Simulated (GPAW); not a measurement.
# Quasiparticle gap of YPO4 (I4_1/amd) in GPAW

How does a plane-wave GW calculation on YPO4 (I4_1/amd) run from the first input to the gap?

Method: LDA and many-body steps on it, plane waves, in GPAW 26.7.0.

This is a report of a sequence of runs, with most program output left out.

The database entry behind the starting cell differs from later determinations by our own check (impure mineral, about 0.2 % long), so it need not match the best structure at ambient conditions.

### 1. Starting point

The structure is tetragonal, space group I4_1/amd (No. 141). The conventional cell has a = 6.895 Å, b = 6.895 Å, c = 6.028 Å, α = 90.00°, β = 90.00°, γ = 90.00°. Nearest to Y lie 8 O at 2.31 to 2.38 Å. P has 4 O at 1.54 Å nearest. Nearest to O lie 1 P at 1.54 Å and 2 Y at 2.31 to 2.38 Å. Farther neighbours and most contacts between anions are not listed.

The cell and positions come from the Crystallography Open Database and are kept as given unless a step says otherwise.

### 2. Ground state

This step: GPAW 26.7.0; DFT, LDA, plane waves, PAW.

The ground-state density comes first.

File run.py:

```python
import json
import numpy as np
from gpaw.mpi import world
from ase import Atoms
from gpaw import GPAW, PW, FermiDirac

atoms = Atoms(['Y', 'Y', 'P', 'P', 'O', 'O', 'O', 'O', 'O', 'O', 'O', 'O'],
    cell=[[-3.4473500000, 3.4473500000, 3.0138000000],
      [3.4473500000, -3.4473500000, 3.0138000000],
      [3.4473500000, 3.4473500000, -3.0138000000]],
    scaled_positions=[[0.7500000000, 0.2500000000, 0.5000000000],
      [0.0000000000, 0.0000000000, 0.0000000000],
      [0.5000000000, 0.5000000000, 0.0000000000],
      [0.2500000000, 0.7500000000, 0.5000000000],
      [0.1661000000, 0.3408000000, 0.8253000000],
      [0.0908000000, 0.7655000000, 0.6747000000],
      [0.5155000000, 0.3408000000, 0.1747000000],
      [0.0908000000, 0.4161000000, 0.3253000000],
      [0.5839000000, 0.9092000000, 0.6747000000],
      [0.6592000000, 0.8339000000, 0.1747000000],
      [0.2345000000, 0.9092000000, 0.3253000000],
      [0.6592000000, 0.4845000000, 0.8253000000]],
    pbc=(True, True, True))
calc = GPAW(mode=PW(600),
    xc='LDA',
    kpts={'size': (6, 6, 6), 'gamma': True},
    occupations=FermiDirac(0.001),
    nbands=-12,
    convergence={'density': 1e-6, 'bands': -3},
    maxiter=100,
    txt='gs.txt')
atoms.calc = calc
res = {'energy': atoms.get_potential_energy()}
kpts = calc.get_ibz_k_points()
res['kpts'] = kpts
res['eigenvalues'] = [calc.get_eigenvalues(kpt=k) for k in range(len(kpts))]
res['n_electrons'] = calc.get_number_of_electrons()
calc.write('gs.gpw')

if world.rank == 0:
    with open('result.json', 'w') as f:
        json.dump(res, f, default=lambda x: x.tolist())
```

Started as:

```console
$ mpirun -n 4 gpaw python run.py
```

Wall time 77 s (4 MPI ranks of Intel Xeon Platinum 8488C (Sapphire Rapids), shared host); peak memory 1.2 GiB.

This step gave:

```
total energy               : -106.9925 eV
gap                        : 5.784 eV
k of the valence top       : 0, 0, 0
k of the conduction bottom : 0.3333, -0.3333, 0
least direct gap           : 6.002 eV
```

The gap is indirect, with the least direct gap 0.22 eV higher.

### 3. Bands along the symmetry lines

The cheap functional maps the bands first; the places of the edges decide which points the dearer methods must see.

File run.py:

```python
import json
import numpy as np
from gpaw.mpi import world
from gpaw import GPAW

path = [[0.000000, 0.000000, 0.000000],
    [0.000000, 0.000000, 0.062500],
    [0.000000, 0.000000, 0.125000],
    [0.000000, 0.000000, 0.187500],
    [0.000000, 0.000000, 0.250000],
    [0.000000, 0.000000, 0.312500],
    [0.000000, 0.000000, 0.375000],
    [0.000000, 0.000000, 0.437500],
    [0.000000, 0.000000, 0.500000],
    [-0.062500, 0.062500, 0.500000],
    [-0.125000, 0.125000, 0.500000],
    [-0.187500, 0.187500, 0.500000],
    [-0.250000, 0.250000, 0.500000],
    [-0.312500, 0.312500, 0.500000],
    [-0.375000, 0.375000, 0.500000],
    [-0.437500, 0.437500, 0.500000],
    [-0.500000, 0.500000, 0.500000],
    [-0.437500, 0.437500, 0.437500],
    [-0.375000, 0.375000, 0.375000],
    [-0.312500, 0.312500, 0.312500],
    [-0.250000, 0.250000, 0.250000],
    [-0.187500, 0.187500, 0.187500],
    [-0.125000, 0.125000, 0.125000],
    [-0.062500, 0.062500, 0.062500],
    [0.000000, 0.000000, 0.000000],
    [0.055134, 0.055134, -0.055134],
    [0.110268, 0.110268, -0.110268],
    [0.165402, 0.165402, -0.165402],
    [0.220536, 0.220536, -0.220536],
    [0.275670, 0.275670, -0.275670],
    [0.330804, 0.330804, -0.330804],
    [0.385938, 0.385938, -0.385938],
    [0.441072, 0.441072, -0.441072],
    [-0.441072, 0.558928, 0.441072],
    [-0.448438, 0.551562, 0.448438],
    [-0.455804, 0.544196, 0.455804],
    [-0.463170, 0.536830, 0.463170],
    [-0.470536, 0.529464, 0.470536],
    [-0.477902, 0.522098, 0.477902],
    [-0.485268, 0.514732, 0.485268],
    [-0.492634, 0.507366, 0.492634],
    [-0.500000, 0.500000, 0.500000],
    [0.000000, 0.000000, 0.500000],
    [0.031250, 0.031250, 0.468750],
    [0.062500, 0.062500, 0.437500],
    [0.093750, 0.093750, 0.406250],
    [0.125000, 0.125000, 0.375000],
    [0.156250, 0.156250, 0.343750],
    [0.187500, 0.187500, 0.312500],
    [0.218750, 0.218750, 0.281250],
    [0.250000, 0.250000, 0.250000],
    [0.218750, 0.281250, 0.218750],
    [0.187500, 0.312500, 0.187500],
    [0.156250, 0.343750, 0.156250],
    [0.125000, 0.375000, 0.125000],
    [0.093750, 0.406250, 0.093750],
    [0.062500, 0.437500, 0.062500],
    [0.031250, 0.468750, 0.031250],
    [0.000000, 0.500000, 0.000000],
    [0.000000, 0.437500, 0.000000],
    [0.000000, 0.375000, 0.000000],
    [0.000000, 0.312500, 0.000000],
    [0.000000, 0.250000, 0.000000],
    [0.000000, 0.187500, 0.000000],
    [0.000000, 0.125000, 0.000000],
    [0.000000, 0.062500, 0.000000],
    [0.000000, 0.000000, 0.000000]]
calc = GPAW('gs.gpw').fixed_density(kpts=path,
    symmetry='off',
    nbands=50,
    convergence={'bands': 46},
    txt='bands.txt')
res = {}
kpts = calc.get_ibz_k_points()
res['kpts'] = kpts
res['eigenvalues'] = [calc.get_eigenvalues(kpt=k) for k in range(len(kpts))]
res['n_electrons'] = calc.get_number_of_electrons()

if world.rank == 0:
    with open('result.json', 'w') as f:
        json.dump(res, f, default=lambda x: x.tolist())
```

Started as:

```console
$ mpirun -n 4 gpaw python run.py
```

The job ended after 2.1 min (4 MPI ranks; peak memory 1.5 GiB).

This step gave:

```
gap                        : 5.785 eV
k of the valence top       : 0, 0, 0
k of the conduction bottom : 0, 0, 0.375
least direct gap           : 6.000 eV
```

The gap is 5.785 eV, +0.002 eV from the run before at this level.

Electronic bands along the path, in eV, zero at the top of the highest filled band:

```
     point  band 37  band 38  band 39  band 40  band 41  band 42  band 43  band 44
         Γ    -0.52    -0.52    -0.51     0.00     6.03     6.04     6.90     7.15
   halfway    -0.60    -0.57    -0.51    -0.19     5.83     6.40     6.65     7.00
         X    -0.76    -0.76    -0.47    -0.47     5.89     5.89     6.97     6.97
   halfway    -0.84    -0.84    -0.61    -0.61     6.23     6.23     6.95     6.95
         M    -1.06    -1.06    -0.70    -0.70     6.65     6.65     7.22     7.22
   halfway    -0.79    -0.58    -0.55    -0.41     5.95     6.49     6.50     7.08
         Γ    -0.52    -0.52    -0.51     0.00     6.03     6.04     6.90     7.15
   halfway    -0.86    -0.18    -0.18    -0.11     6.43     6.66     6.75     7.11
         Z    -1.18    -0.84    -0.57    -0.57     6.62     6.67     7.06     7.07
jump to Z0    -1.18    -0.84    -0.57    -0.57     6.62     6.67     7.06     7.07
   halfway    -1.12    -0.96    -0.66    -0.66     6.63     6.66     7.16     7.18
         M    -1.06    -1.06    -0.70    -0.70     6.65     6.65     7.22     7.22
 jump to X    -0.76    -0.76    -0.47    -0.47     5.89     5.89     6.97     6.97
   halfway    -0.87    -0.87    -0.46    -0.46     5.94     5.94     6.99     6.99
         P    -0.97    -0.97    -0.47    -0.47     5.98     5.98     7.08     7.08
   halfway    -0.86    -0.75    -0.36    -0.27     6.09     6.13     7.01     7.14
         N    -0.85    -0.81    -0.20    -0.15     6.20     6.37     6.89     7.02
   halfway    -0.65    -0.40    -0.27    -0.09     6.08     6.55     6.61     7.08
         Γ    -0.52    -0.52    -0.51     0.00     6.03     6.04     6.90     7.15
```

### 4. Empty states on the mesh, 4×4×4 mesh, 492 bands

The sums over transitions need many empty states on a uniform mesh; this step solves for them.

File run.py:

```python
import json
import numpy as np
from gpaw.mpi import world
from gpaw import GPAW

calc = GPAW('gs.gpw').fixed_density(kpts={'size': (4, 4, 4), 'gamma': True},
    parallel={'domain': 1, 'band': 1},
    txt='nscf.txt')
calc.diagonalize_full_hamiltonian(nbands=492)
calc.write('full.gpw', mode='all')
res = {}
kpts = calc.get_ibz_k_points()
res['kpts'] = kpts
res['eigenvalues'] = [calc.get_eigenvalues(kpt=k) for k in range(len(kpts))]
res['n_electrons'] = calc.get_number_of_electrons()

if world.rank == 0:
    with open('result.json', 'w') as f:
        json.dump(res, f, default=lambda x: x.tolist())
```

Started as:

```console
$ mpirun -n 4 gpaw python run.py
```

It took 4.7 min on 4 MPI ranks; peak memory 8.7 GiB.

Numbers from this step:

```
gap                                                           : 5.826 eV
k of the valence top                                          : 0, 0, 0
k of the conduction bottom                                    : 0.25, -0.25, 0
least direct gap                                              : 6.013 eV
k points computed                                             : 13
lowest point of the top converged band, above the valence top : 116.0326 eV
```

On this mesh the gap is 5.826 eV. The earlier step found 5.784 eV, so this mesh misses an edge.

### 5. Screening and self-energy, 4×4×4 mesh, 224 bands, screening to 78 eV

G0W0 replaces the xc potential by the self-energy, built once from these orbitals. Only a window of levels is corrected, while the sums run over the empty bands that the input names.

This step: G0W0 on LDA, plane waves, PAW.

File run.py:

```python
import json
import numpy as np
from gpaw.mpi import world
from gpaw.response.g0w0 import G0W0

gw = G0W0('full.gpw',
    filename='gw',
    kpts=[0, 1],
    bands=(38, 42),
    ecut=78,
    nbands=224,
    integrate_gamma='WS',
    ppa=True)
gw.calculate()
res = {mode: {k: v for k, v in r.items() if k != 'sigma_eskwn'}
       for mode, r in gw.all_results.items()}

if world.rank == 0:
    with open('result.json', 'w') as f:
        json.dump(res, f, default=lambda x: x.tolist())
```

Started as:

```console
$ mpirun -n 4 gpaw python run.py
```

Wall time 8.1 min (4 MPI ranks); peak memory 3.9 GiB; 32 min of CPU time.

This step gave:

| Quantity | Value |
| --- | --- |
| G0W0 gap on the points computed | 8.438 eV |
| least direct G0W0 gap on the computed points | 8.438 eV |
| Z at the valence top | 0.8069 |
| Z at the conduction bottom | 0.8558 |
| starting gap on the mesh | 5.826 eV |
| k of the valence top | 0, 0, 0 |
| k of the conduction bottom | 0, 0, 0 |

The gap on the mesh goes from 5.83 eV to 8.44 eV, a correction of +2.61 eV. The start differs from the 5.78 eV found before because the two sample other k points.

Limits: finite bands, cutoff and mesh; no spin-orbit coupling. v1 is the top filled band, c1 the lowest empty one. The levels before and after the correction (eV, zero at the valence-band top of each column):

```
           conduction bottom  valence top
Kohn-Sham               5.83         0.00
     G0W0               8.44         0.00
```

```
           level  energy (eV)
Kohn-Sham   Γ v2       -0.509
Kohn-Sham   Γ v1        0.000
Kohn-Sham   Γ c1        6.030
Kohn-Sham   Γ c2        6.044
     G0W0   Γ v2       -0.607
     G0W0   Γ v1        0.000
     G0W0   Γ c1        8.438
     G0W0   Γ c2        9.020
```

### 6. Where the time went

Times are wall times on 4 MPI ranks of Intel Xeon Platinum 8488C (Sapphire Rapids), shared host, good to a factor of about two.

```
                          step     time  share  memory (GiB)
                  ground state     77 s    8 %           1.2
bands along the symmetry lines  2.1 min   13 %           1.5
      empty states on the mesh  4.7 min   29 %           8.7
     screening and self-energy  8.1 min   50 %           3.9
```

### 7. Summary of results

| Item | Value |
| --- | --- |
| LDA gap | 5.78 eV, indirect |
| G0W0 gap on the mesh | 8.44 eV |
| G0W0 gap over the zone (rigid shift) | 8.40 eV |
| GW settings | 4×4×4 mesh, 224 bands, screening to 78 eV, Godby-Needs plasmon pole |
| known limits | not at the basis limit; no spin-orbit coupling |

**Reading.** G0W0 moves the gap on the mesh from 5.83 eV to 8.44 eV (+2.61 eV), with Z of 0.81 and 0.86 at the edges. The mesh misses the band edges by 0.04 eV in all; a rigid shift gives 8.40 eV for the zone. Only 2 of the mesh's irreducible points were corrected, so a valley elsewhere could overtake. The dearest step here is «screening and self-energy». Bands and cutoff are finite, so the gap is not at the basis limit. The miss can reach some tenths of an eV and take either sign; the mesh is an error of its own. These stock PAW sets were not made for GW. In the G0W0 run levels were corrected at 2 k points alone, so a gap called «on the mesh» is the least over those, and an edge elsewhere would be missed. The many-body steps are scalar-relativistic: spin-orbit coupling is not in them.

[Paths, hosts, dates, memory and timing lines, banners, echoed tables and standing remarks are left out of the program output.]

[Logs are printed without paths, hosts, clocks, repeated set-up lines and the standing remarks that a program may print on its own settings, such as how far it seeks lower states.]

[Runs of the session that timed out or met a known fault of the program may be left out.]

[Hosts, paths, dates, database ids (printed as entryN), source tags and the programs' standing remarks are cut or masked in the printed files.]
